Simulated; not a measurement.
# S_N in Li9S3N (Pm-3m), charge 0, part 2 of 3

One charge state (0) of a antisite in Li9S3N (Pm-3m), run in a cell of 104 host atoms with 1 N taken out and 1 S put in.

Plane-wave PAW DFT, PBEsol and LDA; relaxation and single points of a defect supercell.

So far: Set-up; Geometry, PBEsol.

**2. Geometry, PBEsol (continued)**

Level of this step: plane-wave PAW DFT, PBEsol; relaxation of all atoms of a defect supercell.

Step by step:

```csv
step,energy less that of the first step (eV),largest force component (eV/Å)
1,0.0000,1.7086
2,-2.0076,0.8702
3,-2.8875,0.1179
4,-2.9047,0.0536
5,-2.6507,0.2836
6,-2.9160,0.0107
7,-2.9167,0.0092
8,-2.9171,0.0075
```

Relaxation step 5 was tried and not accepted.

The atoms that moved most (Å, from the sites as typed, ahead of the random displacement, the mean shift of all atoms taken out):

```
atom      dx      dy      dz  length
 Li3  -0.148  -0.175  -0.147   0.272
Li93   0.148   0.175   0.146   0.271
Li27  -0.149   0.169  -0.146   0.269
Li69   0.148  -0.169   0.146   0.268
Li44  -0.149   0.170   0.143   0.267
Li19  -0.143  -0.170   0.148   0.267
Li60   0.149  -0.170  -0.142   0.267
Li87   0.143   0.169  -0.148   0.266
```

The largest force component ends at 0.0075 eV/Å, within the tolerance of 0.02 eV/Å. The energy fell by 2.92 eV, counted from the randomly displaced start.

Neighbours of S104 at the end:

```
atom  distance (Å)
Li87         2.316
Li60         2.316
Li19         2.316
Li44         2.316
Li69         2.318
Li27         2.318
Li93         2.321
 Li3         2.321
```

**3. Levels and charges at this geometry**

The relaxed structure is kept and the sampling changed to a 2×2×2 shifted mesh. This run also reports how far each state near the gap is spread, and the spin density at the nuclei.

The sampling is now a 2×2×2 shifted mesh.

File q0_M1.point/input.yaml:

```yaml
crystal:
  checkpoint: "../q0_M1.relax.run"
  host: checkpoint
basis:
  ecutwfc: 420
  xc_grid: 2
hamiltonian:
  xc: pbesol
kpoints:
  mp_grid: { grid: [2, 2, 2], shift: [0.5, 0.5, 0.5] }
magnetization:
  spin_polarized: true
  initial_magnetization: 1
  spin_locking: { lock_magnetization: hard }
scf:
  occupations: { method: fermi_dirac, width: 0.01 }
  max_iter: 60
output:
  forces: true
  eigenvalues: true
  charged_corrections:
    epsilon: 4.54
    static_epsilon: 11.18
    defect_position: [0.5, 0.5, 0.5]
  eigenstates: { localisation: true }
  populations: true
  efg: {}
  band_densities: [{ bands: [v1, v1] }, { bands: [c1, c1] }]
  write_density: true
  write_potential: true
  volumetric_format: npy
checkpoint:
  read: "../q0_M1.relax.run"
  write: "../q0_M1.point.run"
  compress: false
  write_wavefunctions: false
  write_every: 100000
```

Run with:

```bash
> dft run input.yaml --threads 4 --pin off --max-ram 7536MiB --backend cpu --events-out ev --progress --plain --runs-dir out
```

Numbers of over 12 decimals in the logs are rounded to 6 here.

Log:

```text
[...]
crystal.checkpoint: the structure is that of <dir>, a `relax` run, at its step 8: its result, under pbesol at a charge of 0 e; 104 atoms read, 0 with a starting moment; crystal.structure_sha256 for this input is
[...]
Crystal: 104 atoms, lattice volume = 1298.402 Å³
Basis set: ecut = 420 eV, 25413 PW (Γ), exchange–correlation on 150×150×150 points (8 copies of the dense FFT grid, shifted against one another)
Bands: 305, of which v1, the nominal top of the filled ones, is band 201 counted from 1 (200 counted from 0)
Symmetry: 1 space group operations
[...]
k-points: 4 of 8 (time reversal used)
[...]
Stability of the state it starts from, as read at its close in the collinear treatment: not read negative (Ritz values of 1 − χ₀K, real part plus size of imaginary part, from 1.1 to 1.3, by its mixing steps under no symmetry); [...]
Starting moments: Σ|m| = 1 μB on 104 of 104 sites; this step starts from the density that it was given
[...]
iter 1 solved again at ethr=2.43e-7 eV; its pass at ethr=3.10e-3 eV (dr2=9.76e-4 eV) is discarded
[...]
SCF iter   7: F=-39498.997357 eV  HF=-39498.997357 eV  |F-HF|=1.09e-10  |Δ(HF+E_count)|=   1.26e-9  Δρ=1.47e-7 (↑1.39e-7 ↓1.47e-7)  dr2=7.93e-10  dr2_m=8.18e-11  M=1.000 μB ∫|m|=1.167 μB  ethr=6.68e-12  ⟨swp⟩=6.0  Hψ=9035  notcnv=0
SCF 1 converged in 7 iterations: F = -39498.997357 eV  dr2 = 7.93e-10
[...]
SCF converged after 7 iterations
[...]
Magnetization: 1.0000 μB (201.0000 up, 200.0000 down)
Absolute magnetization: 1.1668 μB (∫|ρ↑−ρ↓|, with the PAW one-centre terms)
[...]
Per-site moments (μB) at R_I (Å): [(0.0021905, 0.843701), (0.00176265, 0.835351), (0.00344864, 0.957236), [... 101 left out ...]
Free energy (F): -39498.997357 eV
[...]
Internal energy: -39498.997019 eV  (E = F + TS)
E sigma→0 (E₀):  -39498.997188 eV
Entropy (-TS):   -0.000338 eV (-0.003 meV/atom)
Fermi energy:    6.638597 (↑ 6.638691, ↓ 5.223879) eV
[...]
--- Forces (eV/Å), atoms counted from 1 ---
  atom   1  Li    -0.00042284     0.00092729    -0.00340990
  atom   2  Li    -0.00814816    -0.01043459    -0.00329340
  atom   3  Li     0.00864134     0.01826291     0.00603223
  [... 15 atoms left out ...]
  atom  19  Li    -0.01158475     0.00101279    -0.00411179
  [... 7 atoms left out ...]
  atom  27  Li    -0.00007202    -0.00711894    -0.00403620
  [... 16 atoms left out ...]
  atom  44  Li     0.00476656    -0.00232060     0.01287133
  [... 15 atoms left out ...]
  atom  60  Li    -0.00399749     0.00156101    -0.01354464
  [... 8 atoms left out ...]
  atom  69  Li     0.00039585     0.00667070     0.00438517
  [... 17 atoms left out ...]
  atom  87  Li     0.01159392     0.00003331     0.00361787
  [... 2 atoms left out ...]
  atom  90  S      0.00144702     0.00050878    -0.00077057
  [... 2 atoms left out ...]
  atom  93  Li    -0.00810866    -0.01856155    -0.00534446
  [... 10 atoms left out ...]
  atom 104  S     -0.00002410     0.00013404     0.00010166
  max |Σ_I F_I| component: 8.13e-6 eV/Å
--- PAW observables at the nuclei: V_zz in 10²¹ V/m², potentials from the cell's mean, atoms counted from 1 ---
  [... 4 lines on atoms farther from the defect left out ...]
  atom   3  Li V_zz =    +0.038031   η = 0.5405   by run symmetry: allowed
            electrostatic potential = -165.652230 V   contact ρ = 93.086316 e/Å³   contact ρ_s (e/Å³): all electrons -0.000508, valence -0.000357
  [... 30 lines on atoms farther from the defect left out ...]
  atom  19  Li V_zz =    +0.035431   η = 0.6310   by run symmetry: allowed
[...]
atom  27  Li V_zz =    +0.036376   η = 0.6506   by run symmetry: allowed
[...]
atom  44  Li V_zz =    +0.035555   η = 0.6172   by run symmetry: allowed
[...]
atom  60  Li V_zz =    +0.035442   η = 0.6121   by run symmetry: allowed
[...]
atom  69  Li V_zz =    +0.036266   η = 0.6548   by run symmetry: allowed
[...]
atom  87  Li V_zz =    +0.035300   η = 0.6370   by run symmetry: allowed
[...]
atom  90  S  V_zz =    +2.622543   η = 0.1451   by run symmetry: allowed
[...]
atom  93  Li V_zz =    +0.037957   η = 0.5346   by run symmetry: allowed
[...]
atom 104  S  V_zz =    +0.119464   η = 0.3621   by run symmetry: allowed
[...]
--- Band table (eV; the first three rows and the last of 8) ---
[...]
[... further k-points left out ...]
--- Löwdin populations: 104 sites ---
  site symbol       q [e]    m [muB]
     0     Li      2.3622     0.0044
     1     Li      2.3615     0.0034
     2     Li      2.3616     0.0041
  [... 15 atoms left out ...]
    18     Li      2.3616     0.0041
  [... 7 atoms left out ...]
    26     Li      2.3616     0.0040
  [... 16 atoms left out ...]
    43     Li      2.3616     0.0041
  [... 15 atoms left out ...]
    59     Li      2.3616     0.0041
  [... 8 atoms left out ...]
    68     Li      2.3616     0.0040
  [... 17 atoms left out ...]
    86     Li      2.3616     0.0040
  [... 2 atoms left out ...]
    89      S      7.0852     0.0004
  [... 2 atoms left out ...]
    92     Li      2.3616     0.0041
  [... 10 atoms left out ...]
   103      S      7.1366    -0.0039
  spilling = 0.017429 (of n_electrons = 401.000000)
--- Band densities, each state counted as filled ---
  window                                       electrons  max residual (eV)  cut levels
  bands: [v1, v1]                    1.000000 + 1.000000             2.4e-5           0
  bands: [c1, c1]                    1.000000 + 1.000000             3.8e-5           0
```

The job ended after 7 min (4 threads of Arm Neoverse V1, shared host; peak memory 5 GiB).

Under PBEsol at a 2×2×2 shifted mesh the largest force component on this structure is 0.02 eV/Å.

From eigenstates.tsv, first k-point; energies on the run's zero. The participation number counts the atoms that a state is spread over, of 104; bands count from 0.

| spin | band | energy (eV) | occupation | participation | largest share on | share |
| --- | --- | --- | --- | --- | --- | --- |
| down | 194 | 3.558 | 1.00 | 13.6 | N13 | 0.15 |
| down | 195 | 3.598 | 1.00 | 17.9 | N39 | 0.12 |
| down | 196 | 3.603 | 1.00 | 13.2 | N39 | 0.20 |
| down | 197 | 3.615 | 1.00 | 12.0 | N26 | 0.19 |
| down | 198 | 3.695 | 1.00 | 18.3 | N78 | 0.14 |
| down | 199 | 3.706 | 1.00 | 17.7 | N91 | 0.14 |
| down | 200 | 6.743 | 0.00 | 91.5 | Li44 | 0.01 |
| down | 201 | 6.749 | 0.00 | 91.4 | Li19 | 0.01 |
| down | 202 | 6.967 | 0.00 | 47.0 | Li33 | 0.04 |
| down | 203 | 7.589 | 0.00 | 81.1 | Li7 | 0.03 |
| down | 204 | 7.597 | 0.00 | 98.1 | Li46 | 0.02 |
| up | 195 | 3.596 | 1.00 | 17.4 | N39 | 0.13 |
| up | 196 | 3.599 | 1.00 | 13.2 | N39 | 0.20 |
| up | 197 | 3.616 | 1.00 | 12.0 | N26 | 0.19 |
| up | 198 | 3.690 | 1.00 | 18.6 | N78 | 0.13 |
| up | 199 | 3.707 | 1.00 | 17.7 | N91 | 0.14 |
| up | 200 | 6.577 | 1.00 | 90.8 | Li27 | 0.02 |
| up | 201 | 6.700 | 0.00 | 91.5 | Li87 | 0.01 |
| up | 202 | 6.945 | 0.00 | 49.9 | Li33 | 0.04 |
| up | 203 | 7.493 | 0.00 | 96.6 | Li93 | 0.02 |
| up | 204 | 7.522 | 0.00 | 94.0 | N13 | 0.02 |
| up | 205 | 7.525 | 0.00 | 99.0 | Li59 | 0.02 |

Under PBEsol at the first k-point of a 2×2×2 shifted mesh, the highest filled state is spin up, spread over 91 of 104 atoms, and the lowest empty one, 0.12 eV above it, is spin up, spread over 91 of 104 atoms.

Valence electrons by atom (Löwdin), nearest atoms first, with the excess over far atoms of the same element, which can also hold differences between inequivalent host sites (the log counts sites from 0):

```csv
atom,distance from the centre (Å),electrons,excess
S104,0.01,7.137,0.050
Li87,2.31,2.362,0.000
Li60,2.31,2.362,0.000
Li27,2.32,2.362,0.000
Li93,2.32,2.362,0.000
Li69,2.32,2.362,0.000
Li44,2.32,2.362,0.000
Li19,2.32,2.362,0.000
```

The atoms' spheres hold 0.12 of the 1 μB, none over 0.01 μB.

Contact couplings A = (2/3) μ0 ge μB gN μN ρs / (2S h), for each element's most abundant magnetic isotope:

```csv
atom,isotope,distance from the centre (Å),contact spin density (e/Å³),A (MHz)
S90,33S,3.88,0.479,24.4
S103,33S,3.89,0.479,24.4
S51,33S,3.89,0.479,24.4
S38,33S,3.89,0.479,24.4
S25,33S,6.69,0.399,20.3
S64,33S,6.68,0.399,20.3
S77,33S,6.69,0.399,20.3
S12,33S,6.69,0.399,20.3
S102,33S,3.90,0.102,5.2
S63,33S,3.89,0.102,5.2
```

Spin density in the ac plane at fractional y = 0.500, through the centre, with atoms of S and N within 0.45 Å of it.

Ten even steps from '0' (-5.62 × 1e-3 e/Å³) to '9' (2.01 × 1e-3 e/Å³), each cell a mean:
```
2477889998887742367888999888763
6778888888888776678888888888876
7888888888888887788888888888887
8888877777788888888877777788888
8888777787778888888777887778888
8888778899778889988778988777888
8888778999778889988778999777888
8888777787778888888877787778888
8888887777888888888887777788888
7788888888899888888998888888877
5678889999998877788999999988765
0367889999998877778899999988751
2467889999998877778899999988763
6778888889998887888999988888876
7888888888889888889988888888887
8888877777788888888887777778888
8888777898778888888877898777888
8888778999778889988778998877888
8888777888778888888778988777888
8888877777778888888877777778888
8888887777888888888887777888888
7788888888888877778888888888877
5678888888888765567888888888765
0367889999887630157888999888752
```
Columns run along a (10.9 Å), rows up along c (10.9 Å). Atoms in or near the plane, at fractional coordinates: S at (0.25, 0.25), N at (0.00, 0.00), S at (0.25, 0.75), N at (0.00, 0.50), S at (0.75, 0.25), N at (0.50, 0.00), S at (0.75, 0.75), S at (0.50, 0.50).

Valence density in the ac plane at fractional y = 0.500, through the centre, with atoms of S and N within 0.45 Å of it. It is the smooth field of the valence electrons, not physical close to the nuclei.

Ten even steps from '_' (0.0 e/Å³) to '@' (3.4 e/Å³), each cell a mean:
```
%%++..____________________..++%%##--..__________________..--##
::..________________________..::::..______________________..::
______________________________________________________________
____________........________________________......____________
__________..::----::..____________________..::::::::__________
__________::--....--..__________________..::::..::::..________
__________..--::::--..__________________..::--::::::..________
____________..::::..______________________..::::::..__________
______________________________________________________________
..__________________________......____________________________
==--..____________________..::----::..____________________..==
@@**::____________________::::..::--..__________________..--%%
%%++..____________________::--::::::..__________________..--##
::..______________________..::::::..______________________..::
______________________________________________________________
______________....__________________________......____________
__________..::----::..____________________..::--::::__________
__________::--....--..__________________..::::..::::..________
__________..--::::--..__________________..::--::::::..________
__________....::::..______________________..::::::..__________
______________________________________________________________
..____________________________....____________________________
==--..____________________..--====::______________________..==
@@**::____________________::**@@%%==..__________________..==%%
```
Columns run along a (10.9 Å), rows up along c (10.9 Å). Atoms in or near the plane, at fractional coordinates: S at (0.25, 0.25), N at (0.00, 0.00), S at (0.25, 0.75), N at (0.00, 0.50), S at (0.75, 0.25), N at (0.50, 0.00), S at (0.75, 0.75), S at (0.50, 0.50).

Electrostatic potential energy in the ac plane at fractional y = 0.500, through the centre, with atoms of S and N within 0.45 Å of it. With pseudopotentials it is smooth inside the atoms' cores, unlike the true potential.

Values in eV, 13 rows by 16 columns, each cell a mean:
```
-14   6   7   8   8   7   7  -7 -13   6   7   8   8   7   7  -8
  8   6   5   6   6   6   5   7   8   6   5   6   6   6   5   7
  8   7   3 -19 -22   0   7   8   8   7   4 -18 -23  -1   7   8
  8   7   2 -24 -27  -2   7   8   8   7   4 -23 -27  -4   7   8
  8   6   5   4   3   6   6   7   7   6   6   4   3   5   5   7
 -4   6   6   7   8   7   5 -10 -14   2   6   7   8   7   7   0
-29   5   8   8   8   7   2 -28 -30  -5   7   8   8   8   8 -20
  4   6   6   7   8   6   5  -3  -5   4   6   7   8   6   6   5
  8   6   5  -1  -3   5   6   7   7   6   6  -1  -4   4   6   7
  8   8   2 -28 -30  -4   7   8   8   8   3 -27 -30  -6   7   8
  8   7   4 -11 -15   3   6   7   8   7   5 -10 -15   2   6   7
  7   6   5   7   7   6   5   7   7   6   5   7   7   6   5   7
-23   5   7   8   8   7   8 -15 -23   6   7   8   8   7   7 -15
```
Columns run along a (10.9 Å; values clipped at the 3rd and 97th percentile), rows up along c (10.9 Å). Atoms in or near the plane, at fractional coordinates: S at (0.25, 0.25), N at (0.00, 0.00), S at (0.25, 0.75), N at (0.00, 0.50), S at (0.75, 0.25), N at (0.50, 0.00), S at (0.75, 0.75), S at (0.50, 0.50).

(Continued in part 3 of 3.)

[Logs are printed without paths, hosts, clocks, repeated set-up lines and the standing remarks that a program may print on its own settings, such as how far it seeks lower states.]

[Hosts, paths, dates, database ids (printed as entryN), source tags and the programs' standing remarks are cut or masked in the printed files.]

[A defect's name tells the site on which it was built; relaxed atoms can leave that site.]

[For some hosts the program warned that the k-mesh of the response run may be too coarse for force constants and the static dielectric constant; such warnings are not shown here.]
